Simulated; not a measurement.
# The vacancy V_K in KBr (Fm-3m) at charge −1

Aim: the structure, spin and electronic states of V_K in KBr (Fm-3m) with charge −1. The model is a cell of 54 host atoms with 1 K taken out.

Calculated with an electronic-structure code; plane-wave PAW DFT, PBEsol; relaxation and single points of a defect supercell at fixed charge in a uniform background.

## Step 1: The structure

The cell holds 53 atoms: 26 K and 27 Br. Its edges and angles: a = 13.895 Å, b = 13.895 Å, c = 13.895 Å, α = 60.0°, β = 60.0°, γ = 60.0°. It derives from KBr (space group Fm-3m). Nearest the centre at fractional (0.667, 0.667, 0.333): Br28 at 3.27 Å, Br44 at 3.27 Å, Br32 at 3.27 Å, Br34 at 3.27 Å, Br46 at 3.27 Å, Br50 at 3.27 Å, K15 at 4.63 Å, K39 at 4.63 Å. The cell carries charge −1.

Screening for the image-charge correction: ε∞ = 2.62, ε0 = 5.31, from a response run on this crystal (DFPT, PBEsol) at that run's own cell.

The cell's shortest repeat is 13.9 Å.

## Step 2: Geometry, PBEsol

Random displacements of about 0.05 Å break the site symmetry at the start, so that the relaxation can reach a distorted minimum if there is one. Forces are taken at one point at (¼, ¼, ¼). The cell holds 1 electron more than the neutral one, with a uniform background that keeps it neutral on the whole.

File qm1.relax/input.yaml:

```yaml
crystal:
  lattice:
    - [0.0, 9.82489774, 9.82489774]
    - [9.82489774, 0.0, 9.82489774]
    - [9.82489774, 9.82489774, 0.0]
  atoms:
    - { symbol: K, position: [0.0, 0.0, 0.0] }
    - { symbol: Br, position: [0.16666667, 0.16666667, 0.16666667] }
    - { symbol: K, position: [0.0, 0.0, 0.33333333] }
    - { symbol: Br, position: [0.16666667, 0.16666667, 0.5] }
    - { symbol: K, position: [0.0, 0.0, 0.66666667] }
    - { symbol: Br, position: [0.16666667, 0.16666667, 0.83333333] }
    - { symbol: K, position: [0.0, 0.33333333, 0.0] }
    - { symbol: Br, position: [0.16666667, 0.5, 0.16666667] }
    - { symbol: K, position: [0.0, 0.33333333, 0.33333333] }
    - { symbol: Br, position: [0.16666667, 0.5, 0.5] }
    - { symbol: K, position: [0.0, 0.33333333, 0.66666667] }
    - { symbol: Br, position: [0.16666667, 0.5, 0.83333333] }
    - { symbol: K, position: [0.0, 0.66666667, 0.0] }
    - { symbol: Br, position: [0.16666667, 0.83333333, 0.16666667] }
    - { symbol: K, position: [0.0, 0.66666667, 0.33333333] }
    - { symbol: Br, position: [0.16666667, 0.83333333, 0.5] }
    - { symbol: K, position: [0.0, 0.66666667, 0.66666667] }
    - { symbol: Br, position: [0.16666667, 0.83333333, 0.83333333] }
    - { symbol: K, position: [0.33333333, 0.0, 0.0] }
    - { symbol: Br, position: [0.5, 0.16666667, 0.16666667] }
    - { symbol: K, position: [0.33333333, 0.0, 0.33333333] }
    - { symbol: Br, position: [0.5, 0.16666667, 0.5] }
    - { symbol: K, position: [0.33333333, 0.0, 0.66666667] }
    - { symbol: Br, position: [0.5, 0.16666667, 0.83333333] }
    - { symbol: K, position: [0.33333333, 0.33333333, 0.0] }
    - { symbol: Br, position: [0.5, 0.5, 0.16666667] }
    - { symbol: K, position: [0.33333333, 0.33333333, 0.33333333] }
    - { symbol: Br, position: [0.5, 0.5, 0.5] }
    - { symbol: K, position: [0.33333333, 0.33333333, 0.66666667] }
    - { symbol: Br, position: [0.5, 0.5, 0.83333333] }
    - { symbol: K, position: [0.33333333, 0.66666667, 0.0] }
    - { symbol: Br, position: [0.5, 0.83333333, 0.16666667] }
    - { symbol: K, position: [0.33333333, 0.66666667, 0.33333333] }
    - { symbol: Br, position: [0.5, 0.83333333, 0.5] }
    - { symbol: K, position: [0.33333333, 0.66666667, 0.66666667] }
    - { symbol: Br, position: [0.5, 0.83333333, 0.83333333] }
    - { symbol: K, position: [0.66666667, 0.0, 0.0] }
    - { symbol: Br, position: [0.83333333, 0.16666667, 0.16666667] }
    - { symbol: K, position: [0.66666667, 0.0, 0.33333333] }
    - { symbol: Br, position: [0.83333333, 0.16666667, 0.5] }
    - { symbol: K, position: [0.66666667, 0.0, 0.66666667] }
    - { symbol: Br, position: [0.83333333, 0.16666667, 0.83333333] }
    - { symbol: K, position: [0.66666667, 0.33333333, 0.0] }
    - { symbol: Br, position: [0.83333333, 0.5, 0.16666667] }
    - { symbol: K, position: [0.66666667, 0.33333333, 0.33333333] }
    - { symbol: Br, position: [0.83333333, 0.5, 0.5] }
    - { symbol: K, position: [0.66666667, 0.33333333, 0.66666667] }
    - { symbol: Br, position: [0.83333333, 0.5, 0.83333333] }
    - { symbol: K, position: [0.66666667, 0.66666667, 0.0] }
    - { symbol: Br, position: [0.83333333, 0.83333333, 0.16666667] }
    - { symbol: Br, position: [0.83333333, 0.83333333, 0.5] }
    - { symbol: K, position: [0.66666667, 0.66666667, 0.66666667] }
    - { symbol: Br, position: [0.83333333, 0.83333333, 0.83333333] }
  host:
    repeats: [3, 3, 3]
    atoms:
      - { symbol: K, position: [0.0, 0.0, 0.0] }
      - { symbol: Br, position: [0.5, 0.5, 0.5] }
total_charge: -1
basis:
  ecutwfc: 420
  xc_grid: 2
hamiltonian:
  xc: pbesol
  pseudopotentials: { kind: paw, paw: { folder: soft_1 }, xc_functional: pbe }
kpoints:
  mp_grid: { grid: [1, 1, 1], shift: [0.25, 0.25, 0.25] }
scf:
  occupations: { method: fixed }
  max_iter: 80
output:
  forces: true
  charged_corrections:
    epsilon: 2.62
    static_epsilon: 5.31
    defect_position: [0.666667, 0.666667, 0.333333]
relax:
  f_tol: 0.02
  max_steps: 80
  random_displacement: { amplitude: 0.05, seed: 7894 }
checkpoint:
  write: "../qm1.relax.run"
  compress: false
  write_wavefunctions: true
  write_every: 100000
```

The run is started by

```sh
$ dft run input.yaml --threads 8 --pin off --max-ram 15073MiB --backend cpu --events-out ev --progress --plain --runs-dir out
```

Numbers of over 12 decimals in the logs are rounded to 6 here.

Output:

```text
[... repeated set-up lines and file paths are left out, and long positions are rounded to six places ...]
Engine: dft, aarch64-unknown-linux-gnu
Pseudopotentials: kind: paw
Pseudopotential: K, paw, valence charge 9, recommended cutoff 420 eV (normal), soft_1/K.paw
Pseudopotential: Br, paw, valence charge 7, recommended cutoff 420 eV (normal), soft_1/Br.paw
Functional definition: PBEsol
  exchange = pbesol_x
  correlation = pbesol_c
Crystal: 53 atoms, lattice volume = 1896.768 Å³
Basis set: ecut = 420 eV, 37117 PW (Γ), exchange–correlation on 192×192×192 points (8 copies of the dense FFT grid, shifted against one another)
Bands: 265, of which v1, the nominal top of the filled ones, is band 212 counted from 1 (211 counted from 0)
Symmetry: 1 space group operations
k-points: 1
Non-local potential: K, projectors of the file, l = 0: 3, l = 1: 2, l = 2: 2
Non-local potential: Br, projectors of the file, l = 0: 2, l = 1: 2, l = 2: 2
PAW form: soft (Blöchl's): semilocal exchange-correlation on the pseudo side does not see the compensation charge
PAW frozen core: K, regenerated for the run's functional, and the local potential with it (the file was generated under x = pbe(κ = 0.804, μ = 0.219515), c = pbe(β = 0.066725))
PAW frozen core: Br, regenerated for the run's functional, and the local potential with it (the file was generated under x = pbe(κ = 0.804, μ = 0.219515), c = pbe(β = 0.066725))
PAW one-centre angular grid: K, 110 points (default); XC on 64 Gauss nodes
PAW one-centre angular grid: Br, 110 points (default); XC on 64 Gauss nodes
Initial density: superposition of atomic densities (chi_scale 0.1, normalization cell, long waves kept (reshape's long-wave potential 0.20 eV rms))
Initial wavefunctions: pseudopotential atomic-orbital guess
Functional: x = pbesol(κ = 0.804, μ = 0.123457), c = pbesol(β = 0.046)
SCF iter   1: F=—  HF=-113406.788575 eV  |F-HF|=—  |Δ(HF+E_count)|=         —  Δρ=3.45e-2  dr2=4.07e1  ethr=3.10e-3  ⟨swp⟩=7.0  Hψ=762  notcnv=0  defer=51
preconditioner: auto → Resta (q_TF=auto, 2.125 Å⁻¹)  ε∞=2.4  [insulator: Δε(μ)=2.888 eV  Ē_g=14.135 eV  n_scr=330 (ndim 8)  ℏωp=16.4 eV  f_vac=0.008  ε∞_Penn≈2.4]
SCF iter   2: F=—  HF=-113391.203426 eV  |F-HF|=—  |Δ(HF+E_count)|=    1.56e1  Δρ=1.03e-2  dr2=4.49e0  ethr=3.10e-3  ⟨swp⟩=3.0  Hψ=501  notcnv=0  defer=51
SCF iter   3: F=—  HF=-113389.506345 eV  |F-HF|=—  |Δ(HF+E_count)|=    1.70e0  Δρ=4.30e-3  dr2=4.80e-1  ethr=1.06e-3  ⟨swp⟩=2.0  Hψ=431  notcnv=0  defer=51
SCF iter   4: F=—  HF=-113389.552630 eV  |F-HF|=—  |Δ(HF+E_count)|=   4.63e-2  Δρ=7.92e-4  dr2=2.66e-2  ethr=1.13e-4  ⟨swp⟩=2.0  Hψ=300  notcnv=0  defer=51
SCF iter   5: F=—  HF=-113389.565547 eV  |F-HF|=—  |Δ(HF+E_count)|=   1.29e-2  Δρ=2.89e-4  dr2=2.27e-3  ethr=6.28e-6  ⟨swp⟩=4.0  Hψ=386  notcnv=0  defer=51
SCF iter   6: F=—  HF=-113389.569069 eV  |F-HF|=—  |Δ(HF+E_count)|=   3.52e-3  Δρ=8.92e-5  dr2=1.75e-4  ethr=5.35e-7  ⟨swp⟩=2.0  Hψ=453  notcnv=0  defer=51
SCF iter   7: F=-113389.569171 eV  HF=-113389.569158 eV  |F-HF|=1.31e-5  |Δ(HF+E_count)|=   8.91e-5  Δρ=2.35e-5  dr2=9.41e-6  ethr=2.36e-9  ⟨swp⟩=3.0  Hψ=999  notcnv=0
SCF 1 converged in 7 iterations: F = -113389.569171 eV  dr2 = 9.41e-6
  greatest PAW one-centre occupation: 0.987 electrons in one spin orbital (limit 2), on the K atom at site 22 (counted from 0), in its partial waves of l = 0
relax step   1: F+E_penalty+E_count = -113389.56917097 eV  Δ(F+E_penalty+E_count) = +0.000e0 eV  max|allowed force component| = 3.045e-1 eV/Å  Δτ_max = 0.0000 Å  (7 SCF iters, dr2 threshold 1.00e-5 eV, accepted)
[... the SCF cycles and remarks between the steps are left out from here to the last step ...]
relax step   2: F+E_penalty+E_count = -113389.86982240 eV  Δ(F+E_penalty+E_count) = -3.007e-1 eV  max|allowed force component| = 1.004e-1 eV/Å  Δτ_max = 0.1364 Å  (5 SCF iters, dr2 threshold 5.79e-6 eV, accepted)
relax step   3: F+E_penalty+E_count = -113389.90537705 eV  Δ(F+E_penalty+E_count) = -3.555e-2 eV  max|allowed force component| = 6.375e-3 eV/Å  Δτ_max = 0.0580 Å  (6 SCF iters, dr2 threshold 6.30e-7 eV, accepted)
iter 1 solved again at ethr=3.61e-11 eV; its pass at ethr=3.10e-3 eV (dr2=1.53e-7 eV) is discarded
SCF iter   1: F=—  HF=-113389.905418 eV  |F-HF|=—  |Δ(HF+E_count)|=         —  Δρ=2.30e-6  dr2=1.53e-7  ethr=3.61e-11  ⟨swp⟩=1.0  Hψ=645  notcnv=0  defer=51
SCF iter   2: F=-113389.905377 eV  HF=-113389.905377 eV  |F-HF|=4.09e-8  |Δ(HF+E_count)|=   4.07e-5  Δρ=9.06e-7  dr2=2.81e-8  ethr=2.36e-11  ⟨swp⟩=2.0  Hψ=854  notcnv=0
SCF 4 converged in 2 iterations: F = -113389.905377 eV  dr2 = 2.81e-8
relax step   4: F+E_penalty+E_count = -113389.90537711 eV  Δ(F+E_penalty+E_count) = -5.358e-8 eV  max|allowed force component| = 6.381e-3 eV/Å  Δτ_max = 0.0000 Å  (2 SCF iters, accepted)
NSCF: frozen V_eff on 1 k-points
the search or the solves at the SCF's close seem to have found levels that the self-consistency loop had missed (the run counts 1). By its estimate they hold under 1e-12 electrons; where the run keeps them, the occupations were computed again with them
SCF converged after 2 iterations
Free energy (F): -113389.905377 eV
Harris-Foulkes:  -113389.905377 eV  (|F-HF|=4.09e-8)
Internal energy: -113389.905377 eV  (E = F + TS)
E sigma→0 (E₀):  -113389.905377 eV
Fermi energy:    1.088020 eV
--- Per-component energies (eV) ---
  E_band       = -3506.922775
  E_kinetic    = 10205.513449
  E_local      = -21941.254742  (includes V_loc(G=0)·N_el)
  E_nonlocal   = 1753.546005
  E_hartree    = 7320.980660
  E_xc         = -8765.874432
  E_vxc        = -7245.679617  (∫ρ·V_xc dr)
  E_paw        = -81073.912256  (= ΣΔE_a)
  E_vpaw       = -921.006730  (= ΣTr[D̂ρ^β])
  E_aug_tail   = -0.000145  (compensation charges beyond the density's cutoff)
  E_ewald      = -20894.200247
  E_core_change = 5.296332  (= ΣΔE_core)
  E_smearing   = -0.000000  (= −TS)
  E_closure    = -0.000000  (closes the sum)
  E_deformation_potential = -9.394226  (in the stress; not in F)
  Σ components = -113389.905377   (vs F -113389.905377, Δ=0.00e0)
--- Forces (eV/Å), atoms counted from 1 ---
  atom   1  K      0.00027250    -0.00073991     0.00131474
  atom   2  Br     0.00045987    -0.00055258     0.00237527
  [... 10 atoms left out ...]
  atom  13  K      0.00037637    -0.00019527    -0.00276417
  [... 1 atom left out ...]
  atom  15  K     -0.00020208     0.00012765    -0.00294919
  [... 12 atoms left out ...]
  atom  28  Br     0.00065780     0.00126648    -0.00203991
  [... 3 atoms left out ...]
  atom  32  Br    -0.00005195    -0.00343334     0.00224898
  [... 1 atom left out ...]
  atom  34  Br     0.00638115     0.00052053    -0.00039026
  [... 9 atoms left out ...]
  atom  44  Br    -0.00408925    -0.00025156    -0.00267327
  [... 1 atom left out ...]
  atom  46  Br    -0.00013838     0.00468840     0.00332688
  atom  47  K      0.00222817    -0.00172377    -0.00056198
  [... 2 atoms left out ...]
  atom  50  Br    -0.00110869     0.00059163     0.00400560
  [... 1 atom left out ...]
  atom  52  K     -0.00283516    -0.00105037    -0.00116143
  [... 1 atom left out ...]
  max |Σ_I F_I| component: 4.30e-5 eV/Å
--- Charged-cell corrections in eV (Makov–Payne, q = -1.000 e, ε = 5.310) ---
  F (periodic)     = -113389.905377  (uncorrected; the corrections below are reported, never added to it)
  E_corr1          = +0.316370  (monopole, q²α_M/2εL)
  F Makov-Payne    = -113389.589007  (F + E_corr1; no measured alignment; for a localised charge, not one spread in a band: unchecked)
  no potential alignment in this run, which stands beside a crystal: run the host's input off dft write-host-input, and read the two finished runs by dft place-levels (neither reads a slab, a wire or a sheet, whose cell leaves a vacuum)
--- Band table (eV) ---
  k-point 0: bands = ["-26.6832", "-26.6830", "-26.6813", "-26.6811", [... 257 left out ...] "8.8482", "8.8547", "8.8552", "8.9992"]
--- Relaxed structure (4 steps of the walk, 4 accepted, 0 SCFs on fresh bases) ---
  F+E_penalty+E_count = -113389.90537711 eV   max|allowed force component| = 6.381e-3 eV/Å
  atoms:
    - { symbol: K, position: [0.000935, 0.001241, -0.001297] }
    - { symbol: Br, position: [0.166627, 0.166711, 0.167659] }
    [... 10 atoms left out ...]
    - { symbol: K, position: [-0.005630, 0.667174, 0.005319] }
    [... 1 atom left out ...]
    - { symbol: K, position: [-0.006209, 0.667100, 0.333055] }
    [... 12 atoms left out ...]
    - { symbol: Br, position: [0.491808, 0.492219, 0.507640] }
    [... 3 atoms left out ...]
    - { symbol: Br, position: [0.491962, 0.841211, 0.158599] }
    [... 1 atom left out ...]
    - { symbol: Br, position: [0.492300, 0.841433, 0.507321] }
    [... 9 atoms left out ...]
    - { symbol: Br, position: [0.841526, 0.492529, 0.158419] }
    [... 1 atom left out ...]
    - { symbol: Br, position: [0.840949, 0.492293, 0.507795] }
    - { symbol: K, position: [0.666564, 0.339331, 0.660597] }
    [... 2 atoms left out ...]
    - { symbol: Br, position: [0.840838, 0.841726, 0.158500] }
    [... 1 atom left out ...]
    - { symbol: K, position: [0.666575, 0.667133, 0.660617] }
    [... 1 atom left out ...]
```

The job ended after 40 s (8 threads of Arm Neoverse V2, shared host; peak memory 2.9 GiB).

Step by step:

| step | energy less that of the first step (eV) | largest force component (eV/Å) |
| --- | --- | --- |
| 1 | 0.0000 | 0.3045 |
| 2 | -0.3007 | 0.1004 |
| 3 | -0.3362 | 0.0064 |
| 4 | -0.3362 | 0.0064 |

The atoms that moved most (Å, from the sites as typed, ahead of the random displacement, the mean shift of all atoms taken out):

| atom | dx | dy | dz | length |
| --- | --- | --- | --- | --- |
| Br28 | -0.002 | -0.002 | -0.159 | 0.159 |
| Br46 | 0.001 | 0.155 | -0.003 | 0.155 |
| Br44 | -0.155 | 0.003 | 0.005 | 0.155 |
| Br32 | -0.002 | -0.154 | -0.004 | 0.154 |
| Br50 | 0.002 | -0.003 | 0.154 | 0.154 |
| Br34 | 0.151 | 0.000 | 0.001 | 0.151 |
| K15 | 0.001 | -0.060 | -0.059 | 0.084 |
| K45 | 0.058 | 0.000 | 0.060 | 0.083 |

The largest force component ends at 0.0064 eV/Å, within the tolerance of 0.02 eV/Å. The energy fell by 0.34 eV, counted from the randomly displaced start.

The atoms nearest to the centre after the run:

| atom | distance (Å) |
| --- | --- |
| Br46 | 3.426 |
| Br34 | 3.426 |
| Br44 | 3.429 |
| Br50 | 3.431 |
| Br28 | 3.432 |
| Br32 | 3.433 |
| K45 | 4.546 |
| K15 | 4.546 |
| K47 | 4.548 |
| K35 | 4.548 |
| K52 | 4.550 |
| K21 | 4.552 |
| K9 | 4.553 |
| K49 | 4.554 |
| K13 | 4.555 |
| K33 | 4.556 |

(Part 1 of 2 ends here.)

[Logs are printed without paths, hosts, clocks, repeated set-up lines and the standing remarks that a program may print on its own settings, such as how far it seeks lower states.]

[Hosts, paths, dates, database ids (printed as entryN), source tags and the programs' standing remarks are cut or masked in the printed files.]

[A defect's name tells the site on which it was built; relaxed atoms can leave that site.]

[For some hosts the program warned that the k-mesh of the response run may be too coarse for force constants and the static dielectric constant; such warnings are not shown here.]
